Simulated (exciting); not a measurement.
# TlBr: the Tl L₃ edge from the Bethe–Salpeter equation

How far do the exchange and direct terms reshape the Tl L₃ edge of TlBr?

Calculated with exciting sodium; X-ray absorption, core-level Bethe-Salpeter equation, exchange and statically screened direct term, Tamm-Dancoff, all-electron LAPW+lo PBE.

### 1. The starting structure

The structure is cubic, space group Pm-3m (No. 221). The conventional cell has a = 3.980 Å, b = 3.980 Å, c = 3.980 Å, α = 90.00°, β = 90.00°, γ = 90.00°. Nearest to Tl lie 8 Br at 3.45 Å. Br has 8 Tl at 3.45 Å nearest. Farther neighbours and most contacts between anions are not listed.

As a file:

```cif
data_structure
_symmetry_space_group_name_H-M 'Pm-3m'
_symmetry_Int_Tables_number 221
_cell_length_a 3.9800
_cell_length_b 3.9800
_cell_length_c 3.9800
_cell_angle_alpha 90.000
_cell_angle_beta 90.000
_cell_angle_gamma 90.000
_cell_volume 63.04
loop_
_atom_site_label
_atom_site_type_symbol
_atom_site_symmetry_multiplicity
_atom_site_Wyckoff_symbol
_atom_site_fract_x
_atom_site_fract_y
_atom_site_fract_z
_atom_site_occupancy
Tl1 Tl 1 a 0.00000 0.00000 0.00000 1
Br1 Br 1 b 0.50000 0.50000 0.50000 1
```

Differences between curves are given as r.m.s. difference over r.m.s. height.

### 2. Ground state

The species files are the program's own, with muffin-tin radii set in the input.

input.xml reads:

```
<input>
  <title>TlBr</title>
  <structure speciespath="." autormt="false" epslat="1.0e-5">
    <crystal>
      <basevect>7.5211099746 0.0000000000 0.0000000000</basevect>
      <basevect>0.0000000000 7.5211099746 0.0000000000</basevect>
      <basevect>0.0000000000 0.0000000000 7.5211099746</basevect>
    </crystal>
    <species speciesfile="Tl.xml" rmt="2.300">
      <atom coord="0.0000000000 0.0000000000 0.0000000000"/>
    </species>
    <species speciesfile="Br.xml" rmt="2.300">
      <atom coord="0.5000000000 0.5000000000 0.5000000000"/>
    </species>
  </structure>
  <groundstate do="fromscratch" xctype="GGA_PBE" ngridk="4 4 4" rgkmax="7" gmaxvr="14" nempty="8" swidth="0.001" maxscl="100" epsengy="1e-5"/>
</input>
```

Launch:

```console
OMP_NUM_THREADS=1 mpirun -n 2 exciting
```

Numbers of over 12 decimals in the logs are rounded to 6 here.

Log:

```text
EXCITING SODIUM started
********************************************************************************
* Ground-state run starting from atomic densities                              *
********************************************************************************
+ Starting initialization                                                      +
[... lattice and species ...]
 Spin treatment                             :    spin-unpolarised
 Number of Bravais lattice symmetries       :      48
[...]
+ Self-consistent loop stopped                                                 +
 STATE.OUT is written
********************************************************************************
* Groundstate module stopped                                                   *
********************************************************************************
 Total time spent (seconds)                 :        98.12
- CAUTION! Warnings have been written in file WARNING.OUT !                    -
| EXCITING SODIUM stopped                                                      =
[key lines of the parts left out:]
Total energy                               :    -22895.26724631
Fermi energy                               :         0.12935873
```

Run time: 1.7 min. Hardware: 2 MPI ranks of Intel Xeon at 2.50GHz (Skylake/Cascade Lake), shared host.

The warnings file holds hints only, no warning.

The mesh shows a gap of 1.87 eV. Core levels (Dirac, from the valence top):

| atom | level | energy (eV) |
| --- | --- | --- |
| Tl | 3s1/2 | -3624.8 |
| Tl | 3p1/2 | -3349.3 |
| Tl | 3p3/2 | -2889.9 |
| Tl | 3d3/2 | -2436.5 |
| Tl | 3d5/2 | -2338.4 |
| Tl | 4s1/2 | -805.1 |
| Tl | 4p1/2 | -686.5 |
| Tl | 4p3/2 | -574.8 |
| Tl | 4d3/2 | -381.5 |
| Tl | 4d5/2 | -360.7 |
| Tl | 4f5/2 | -111.2 |
| Tl | 4f7/2 | -106.6 |
| Tl | 5s1/2 | -125.3 |

### 3. A richer basis for the empty states

Each species file gets more local orbitals, built from u and its energy derivative at 0.15 Ha and u at 0.9 Ha.

input.xml is that of step 2.

SPECIES.xml, added lines reads:

```
<lo l="L">  <!-- L = 0, 1, 2, and 3 from Cs on -->
  <wf matchingOrder="0" trialEnergy="0.1500" searchE="false"/>
  <wf matchingOrder="1" trialEnergy="0.1500" searchE="false"/>
  <wf matchingOrder="0" trialEnergy="0.9000" searchE="false"/>
</lo>
```

Launch:

```console
OMP_NUM_THREADS=1 mpirun -n 2 exciting
```

Log:

```text
EXCITING SODIUM started
********************************************************************************
* Ground-state run starting from atomic densities                              *
********************************************************************************
+ Starting initialization                                                      +
[... lattice and species ...]
 Spin treatment                             :    spin-unpolarised
 Number of Bravais lattice symmetries       :      48
[...]
+ Self-consistent loop stopped                                                 +
 STATE.OUT is written
********************************************************************************
* Groundstate module stopped                                                   *
********************************************************************************
 Total time spent (seconds)                 :        95.85
- CAUTION! Warnings have been written in file WARNING.OUT !                    -
| EXCITING SODIUM stopped                                                      =
[key lines of the parts left out:]
Total energy                               :    -22895.26748169
Fermi energy                               :         0.12949358
```

It took 98 s on 2 MPI ranks.

Against the first ground state the total energy moves by -3 meV an atom and the gap by 0.00 eV.

### 4. Screening, kernels and BSE for Tl atom 1

The absorber has 8 Br at 3.45 Å (cubic, site symmetry m-3m).

input.xml: that of step 3 with these lines changed.

```diff
@@ -15,3 +15,19 @@
   </structure>
-  <groundstate do="fromscratch" xctype="GGA_PBE" ngridk="4 4 4" rgkmax="7" gmaxvr="14" nempty="8" swidth="0.001" maxscl="100" epsengy="1e-5"/>
+  <groundstate do="skip" xctype="GGA_PBE" ngridk="4 4 4" rgkmax="7" gmaxvr="14" nempty="8" swidth="0.001" maxscl="100" epsengy="1e-5"/>
+  <xs xstype="BSE" ngridk="4 4 4" ngridq="4 4 4" vkloff="0.097 0.273 0.493" rgkmax="7" nempty="27" gqmax="3" lmaxapwwf="5" lmaxemat="3" broad="0.10400" tevout="true">
+    <energywindow intv="459.925 461.542" points="439"/>
+    <screening screentype="full" nempty="48"/>
+    <BSE xas="true" xasspecies="1" xasatom="1" xasedge="L3" bsetype="singlet" nstlxas="1 23"/>
+    <qpointset>
+      <qpoint>0 0 0</qpoint>
+    </qpointset>
+    <plan>
+      <doonly task="xsgeneigvec"/>
+      <doonly task="writepmatxs"/>
+      <doonly task="scrgeneigvec"/>
+      <doonly task="scrwritepmat"/>
+      <doonly task="screen"/>
+      <doonly task="scrcoulint"/>
+    </plan>
+  </xs>
 </input>
```

input.xml for the exchange start (cutoff and plan only) reads:

```
  gqmax="2"
  <plan>
    <doonly task="exccoulint"/>
  </plan>
```

input.xml for the last start (plan only) reads:

```
  <plan>
    <doonly task="bse"/>
  </plan>
```

Launch:

```console
OMP_NUM_THREADS=1 mpirun -n 2 exciting
OMP_NUM_THREADS=1 mpirun -n 2 exciting
OMP_NUM_THREADS=2 exciting
```

Log:

```text
| EXCITING SODIUM started for task xsgeneigvec ( 301)                          =
One-shot GS runs for BSE calculations
One-shot GS runs for k+qmt/2 grids
Info(xsgeneigvec): Generating eigenvectors for Q-point      1
Info(xsgeneigvec): Generation of eigenvectors finished
| EXCITING SODIUM started for task writepmatxs ( 320)                          =
Info(writepmatxs): Momentum matrix elements finished
| EXCITING SODIUM started for task scrgeneigvec ( 401)                         =
One-shot GS runs for BSE calculations
One-shot GS runs for k+qmt/2 grids
[...]
Info(setup_bse_block): Setting up RR part of hamiltonian
Info(setup_bse_block): Singlet spin state
Info(bse): Diagonalizing RR Hamiltonian (TDA)
Info(bse): Invoking Lapack routine ZHEEVR
      5888 eigen solutions found in the interval:
         i1=       1 i2=    5888
Info(bse): Writing excition energies and oscillator strengths to text file.
Info(makespectrum_dist): Making spectrum using formula for coupling with time reversed AR basis.
Info(makespectrum_dist): Using formalism for vanishing momentum transfer.
Info(writederived): Writing quantities derived from the macroscopic dielectric function.
Info(bselauncher): Spectrum finished for iqmt=  1
Info(bselauncher): All done for BSE type singlet
```

It took 65 min on 2 MPI ranks.

Wall time by task: xsgeneigvec 22 s, writepmatxs 98 s, scrgeneigvec 15 s, scrwritepmat 13 s, screen 7.1 min, scrcoulint 17 min, exccoulint 31 min, bse 7.3 min.

The Tl L₃ spectrum of Tl atom 1 (energy from the Kohn–Sham onset, core level to the lowest empty state found on the meshes used, 12527.19 eV; the ground-state mesh sets it, and the shifted mesh has its lowest transition 0.56 eV above it; Im ε scaled to the maximum of the singlet run; cut below the end of the band set):

| E (eV) | Im ε |
| --- | --- |
| -11.5 | 0.04 |
| -11.0 | 0.04 |
| -10.5 | 0.04 |
| -10.0 | 0.04 |
| -9.5 | 0.05 |
| -9.0 | 0.05 |
| -8.5 | 0.05 |
| -8.0 | 0.05 |
| -7.5 | 0.06 |
| -7.0 | 0.06 |
| -6.5 | 0.07 |
| -6.0 | 0.07 |
| -5.5 | 0.08 |
| -5.0 | 0.08 |
| -4.5 | 0.09 |
| -4.0 | 0.10 |
| -3.5 | 0.11 |
| -3.0 | 0.12 |
| -2.5 | 0.13 |
| -2.0 | 0.14 |
| -1.5 | 0.16 |
| -1.0 | 0.18 |
| -0.5 | 0.20 |
| 0.0 | 0.23 |
| 0.5 | 0.26 |
| 1.0 | 0.28 |
| 1.5 | 0.32 |
| 2.0 | 0.35 |
| 2.5 | 0.38 |
| 3.0 | 0.42 |
| 3.5 | 0.46 |
| 4.0 | 0.51 |
| 4.5 | 0.57 |
| 5.0 | 0.63 |
| 5.5 | 0.70 |
| 6.0 | 0.78 |
| 6.5 | 0.85 |
| 7.0 | 0.91 |
| 7.5 | 0.96 |
| 8.0 | 0.99 |
| 8.5 | 1.00 |
| 9.0 | 0.99 |
| 9.5 | 0.96 |
| 10.0 | 0.93 |
| 10.5 | 0.89 |
| 11.0 | 0.87 |
| 11.5 | 0.84 |
| 12.0 | 0.82 |
| 12.5 | 0.81 |
| 13.0 | 0.81 |
| 13.5 | 0.80 |
| 14.0 | 0.80 |
| 14.5 | 0.79 |
| 15.0 | 0.78 |
| 15.5 | 0.77 |
| 16.0 | 0.75 |
| 16.5 | 0.74 |
| 17.0 | 0.72 |
| 17.5 | 0.70 |
| 18.0 | 0.68 |
| 18.5 | 0.67 |
| 19.0 | 0.65 |
| 19.5 | 0.63 |

Maxima (height): 8.5 eV (1.00).

The Hamiltonian has 5888 rows. The lowest groups of eigenvalues and the brightest ones, on the scale above (the program counts from the shifted mesh's onset, 0.56 eV higher). Core spinors bring spin-forbidden partners, so dark means forbidden by spin or by symmetry, and the shifted mesh splits states that symmetry would keep together:

| energy (eV) | states within 10 meV | relative strength |
| --- | --- | --- |
| -0.541 | 4 | dark |
| -0.528 | 8 | dark |
| 0.227 | 4 | 0.0059 |
| 0.254 | 4 | 0.0014 |
| 0.311 | 4 | 5.1e-4 |
| 0.338 | 8 | 0.012 |
| 1.106 | 4 | 0.051 |
| 5.980 | 8 | 0.50 |
| 7.086 | 4 | 0.31 |
| 7.745 | 8 | 0.50 |
| 7.967 | 4 | 0.51 |
| 8.031 | 8 | 1.00 |
| 8.070 | 4 | 0.31 |
| 8.230 | 4 | 0.34 |

### 5. Independent particles

input.xml: that of step 4 with these lines changed.

```diff
@@ -19,3 +19,3 @@
     <screening screentype="full" nempty="48"/>
-    <BSE xas="true" xasspecies="1" xasatom="1" xasedge="L3" bsetype="singlet" nstlxas="1 23"/>
+    <BSE xas="true" xasspecies="1" xasatom="1" xasedge="L3" bsetype="IP" nstlxas="1 23"/>
     <qpointset>
@@ -24,8 +24,3 @@
     <plan>
-      <doonly task="xsgeneigvec"/>
-      <doonly task="writepmatxs"/>
-      <doonly task="scrgeneigvec"/>
-      <doonly task="scrwritepmat"/>
-      <doonly task="screen"/>
-      <doonly task="scrcoulint"/>
+      <doonly task="bse"/>
     </plan>
```

Launch:

```console
OMP_NUM_THREADS=2 exciting
```

Log:

```text
| EXCITING SODIUM started for task bse ( 445)                                  =
Info(bselauncher): Init time:    3.215396
Info(bselauncher): Setting up and diagonalizing BSE Hamiltonian.
Info(bselauncher): Using momentum transfer vectors from list :   1 to  1
Info(bselauncher): Distributing qmt-points over   1 processes.
Info(bselauncher): BSE type: IP
Info(bselauncher): Momentum transfer list index: iqmt=  1
Info(bselauncher): Momentum transfer: vqmtl=   0.000   0.000   0.000
Info(bse): Inspecting occupations...
Info(setranges_modxs): Number of non-reduced k-points:       64
[...]
highest unoccupied state:  41
  Opening gap with a scissor of:      0.000/H      0.000/eV
Info(select_transitions): Number of participating transitions:    5888
Info(bse): Selecting transitions...
Info(bse):bsegap (eV): 12527.750317
Info(bse): IP requested, nothing much to do
Info(bse): Writing excition energies and oscillator strengths to text file.
Info(makespectrum_dist): Making spectrum using formula for coupling with time reversed AR basis.
Info(makespectrum_dist): Using formalism for vanishing momentum transfer.
Info(writederived): Writing quantities derived from the macroscopic dielectric function.
Info(bselauncher): Spectrum finished for iqmt=  1
Info(bselauncher): All done for BSE type IP
```

Elapsed: 4.5 s, on 2 threads.

Maxima (height): 10.9 eV (0.83) and 16.5 eV (0.86). The spectrum differs from the singlet run by 27 % r.m.s. Moving the earlier curve by +3.1 eV leaves 10 %. The highest maximum lies at 16.5 eV (0.86), against 8.5 eV (1.00).

### 6. Exchange alone

input.xml: that of step 5 with these lines changed.

```diff
@@ -19,3 +19,3 @@
     <screening screentype="full" nempty="48"/>
-    <BSE xas="true" xasspecies="1" xasatom="1" xasedge="L3" bsetype="IP" nstlxas="1 23"/>
+    <BSE xas="true" xasspecies="1" xasatom="1" xasedge="L3" bsetype="RPA" nstlxas="1 23"/>
     <qpointset>
```

Launch:

```console
OMP_NUM_THREADS=2 exciting
```

Log:

```text
| EXCITING SODIUM started for task bse ( 445)                                  =
Info(bselauncher): Init time:    3.020370
Info(bselauncher): Setting up and diagonalizing BSE Hamiltonian.
Info(bselauncher): Using momentum transfer vectors from list :   1 to  1
Info(bselauncher): Distributing qmt-points over   1 processes.
Info(bselauncher): BSE type: RPA
Info(bselauncher): Momentum transfer list index: iqmt=  1
Info(bselauncher): Momentum transfer: vqmtl=   0.000   0.000   0.000
Info(bse): Inspecting occupations...
Info(setranges_modxs): Number of non-reduced k-points:       64
[...]
Info(setup_bse_block): Setting up RR part of hamiltonian
Info(setup_bse_block): Using RPA approximation
Info(bse): Diagonalizing RR Hamiltonian (TDA)
Info(bse): Invoking Lapack routine ZHEEVR
      5888 eigen solutions found in the interval:
         i1=       1 i2=    5888
Info(bse): Writing excition energies and oscillator strengths to text file.
Info(makespectrum_dist): Making spectrum using formula for coupling with time reversed AR basis.
Info(makespectrum_dist): Using formalism for vanishing momentum transfer.
Info(writederived): Writing quantities derived from the macroscopic dielectric function.
Info(bselauncher): Spectrum finished for iqmt=  1
Info(bselauncher): All done for BSE type RPA
```

Wall time 7.5 min (2 threads).

Maxima (height): 10.9 eV (0.83) and 16.5 eV (0.86). The spectrum is that of the independent-particle run within 1 %.

### 7. Local-field cutoff

Changed against the first singlet run: cutoff of the screened term (bohr⁻¹) from 3 to 2.

input.xml: that of step 6 with these lines changed.

```diff
@@ -16,6 +16,6 @@
   <groundstate do="skip" xctype="GGA_PBE" ngridk="4 4 4" rgkmax="7" gmaxvr="14" nempty="8" swidth="0.001" maxscl="100" epsengy="1e-5"/>
-  <xs xstype="BSE" ngridk="4 4 4" ngridq="4 4 4" vkloff="0.097 0.273 0.493" rgkmax="7" nempty="27" gqmax="3" lmaxapwwf="5" lmaxemat="3" broad="0.10400" tevout="true">
+  <xs xstype="BSE" ngridk="4 4 4" ngridq="4 4 4" vkloff="0.097 0.273 0.493" rgkmax="7" nempty="27" gqmax="2" lmaxapwwf="5" lmaxemat="3" broad="0.10400" tevout="true">
     <energywindow intv="459.925 461.542" points="439"/>
     <screening screentype="full" nempty="48"/>
-    <BSE xas="true" xasspecies="1" xasatom="1" xasedge="L3" bsetype="RPA" nstlxas="1 23"/>
+    <BSE xas="true" xasspecies="1" xasatom="1" xasedge="L3" bsetype="singlet" nstlxas="1 23"/>
     <qpointset>
@@ -24,3 +24,6 @@
     <plan>
-      <doonly task="bse"/>
+      <doonly task="xsgeneigvec"/>
+      <doonly task="screen"/>
+      <doonly task="scrcoulint"/>
+      <doonly task="exccoulint"/>
     </plan>
```

input.xml for the last start (plan only) reads:

```
  <plan>
    <doonly task="bse"/>
  </plan>
```

Launch:

```console
OMP_NUM_THREADS=1 mpirun -n 2 exciting
OMP_NUM_THREADS=2 exciting
```

Log:

```text
| EXCITING SODIUM started for task xsgeneigvec ( 301)                          =
One-shot GS runs for BSE calculations
One-shot GS runs for k+qmt/2 grids
Info(xsgeneigvec): Generating eigenvectors for Q-point      1
Info(xsgeneigvec): Generation of eigenvectors finished
| EXCITING SODIUM started for task screen ( 430)                               =
Info(screenlauncher): Calculating screening for unshifted q-grid.
Info(screenlauncher): Number of q points:      10
Info(screenlauncher): lowest (partially)  unoccupied state:     19
[...]
Info(setup_bse_block): Setting up RR part of hamiltonian
Info(setup_bse_block): Singlet spin state
Info(bse): Diagonalizing RR Hamiltonian (TDA)
Info(bse): Invoking Lapack routine ZHEEVR
      5888 eigen solutions found in the interval:
         i1=       1 i2=    5888
Info(bse): Writing excition energies and oscillator strengths to text file.
Info(makespectrum_dist): Making spectrum using formula for coupling with time reversed AR basis.
Info(makespectrum_dist): Using formalism for vanishing momentum transfer.
Info(writederived): Writing quantities derived from the macroscopic dielectric function.
Info(bselauncher): Spectrum finished for iqmt=  1
Info(bselauncher): All done for BSE type singlet
```

Run time: 44 min. Hardware: 2 MPI ranks.

These settings are cheaper. Against the singlet run the r.m.s. difference is 5 %. The highest maximum lies at 8.7 eV (0.96), against 8.5 eV (1.00). The kernels miss the short-range part of the Coulomb interaction, its components above their cutoff.

| E (eV) | first run | this run |
| --- | --- | --- |
| -11.0 | 0.04 | 0.04 |
| -10.0 | 0.04 | 0.04 |
| -9.0 | 0.05 | 0.05 |
| -8.0 | 0.05 | 0.05 |
| -7.0 | 0.06 | 0.06 |
| -6.0 | 0.07 | 0.07 |
| -5.0 | 0.08 | 0.08 |
| -4.0 | 0.10 | 0.09 |
| -3.0 | 0.12 | 0.11 |
| -2.0 | 0.14 | 0.14 |
| -1.0 | 0.18 | 0.17 |
| 0.0 | 0.23 | 0.21 |
| 1.0 | 0.28 | 0.27 |
| 2.0 | 0.35 | 0.32 |
| 3.0 | 0.42 | 0.39 |
| 4.0 | 0.51 | 0.47 |
| 5.0 | 0.63 | 0.58 |
| 6.0 | 0.78 | 0.72 |
| 7.0 | 0.91 | 0.85 |
| 8.0 | 0.99 | 0.94 |
| 9.0 | 0.99 | 0.95 |
| 10.0 | 0.93 | 0.91 |
| 11.0 | 0.87 | 0.86 |
| 12.0 | 0.82 | 0.82 |
| 13.0 | 0.81 | 0.81 |
| 14.0 | 0.80 | 0.81 |
| 15.0 | 0.78 | 0.80 |
| 16.0 | 0.75 | 0.78 |
| 17.0 | 0.72 | 0.75 |
| 18.0 | 0.68 | 0.72 |
| 19.0 | 0.65 | 0.68 |

(Part 1 of 2 ends here.)

[Banner, clock and machine lines of the logs are left out without a mark of their own.]

[Logs are printed without paths, hosts, clocks, repeated set-up lines and the standing remarks that a program may print on its own settings, such as how far it seeks lower states.]

[Hosts, paths, dates, database ids (printed as entryN), source tags and the programs' standing remarks are cut or masked in the printed files.]
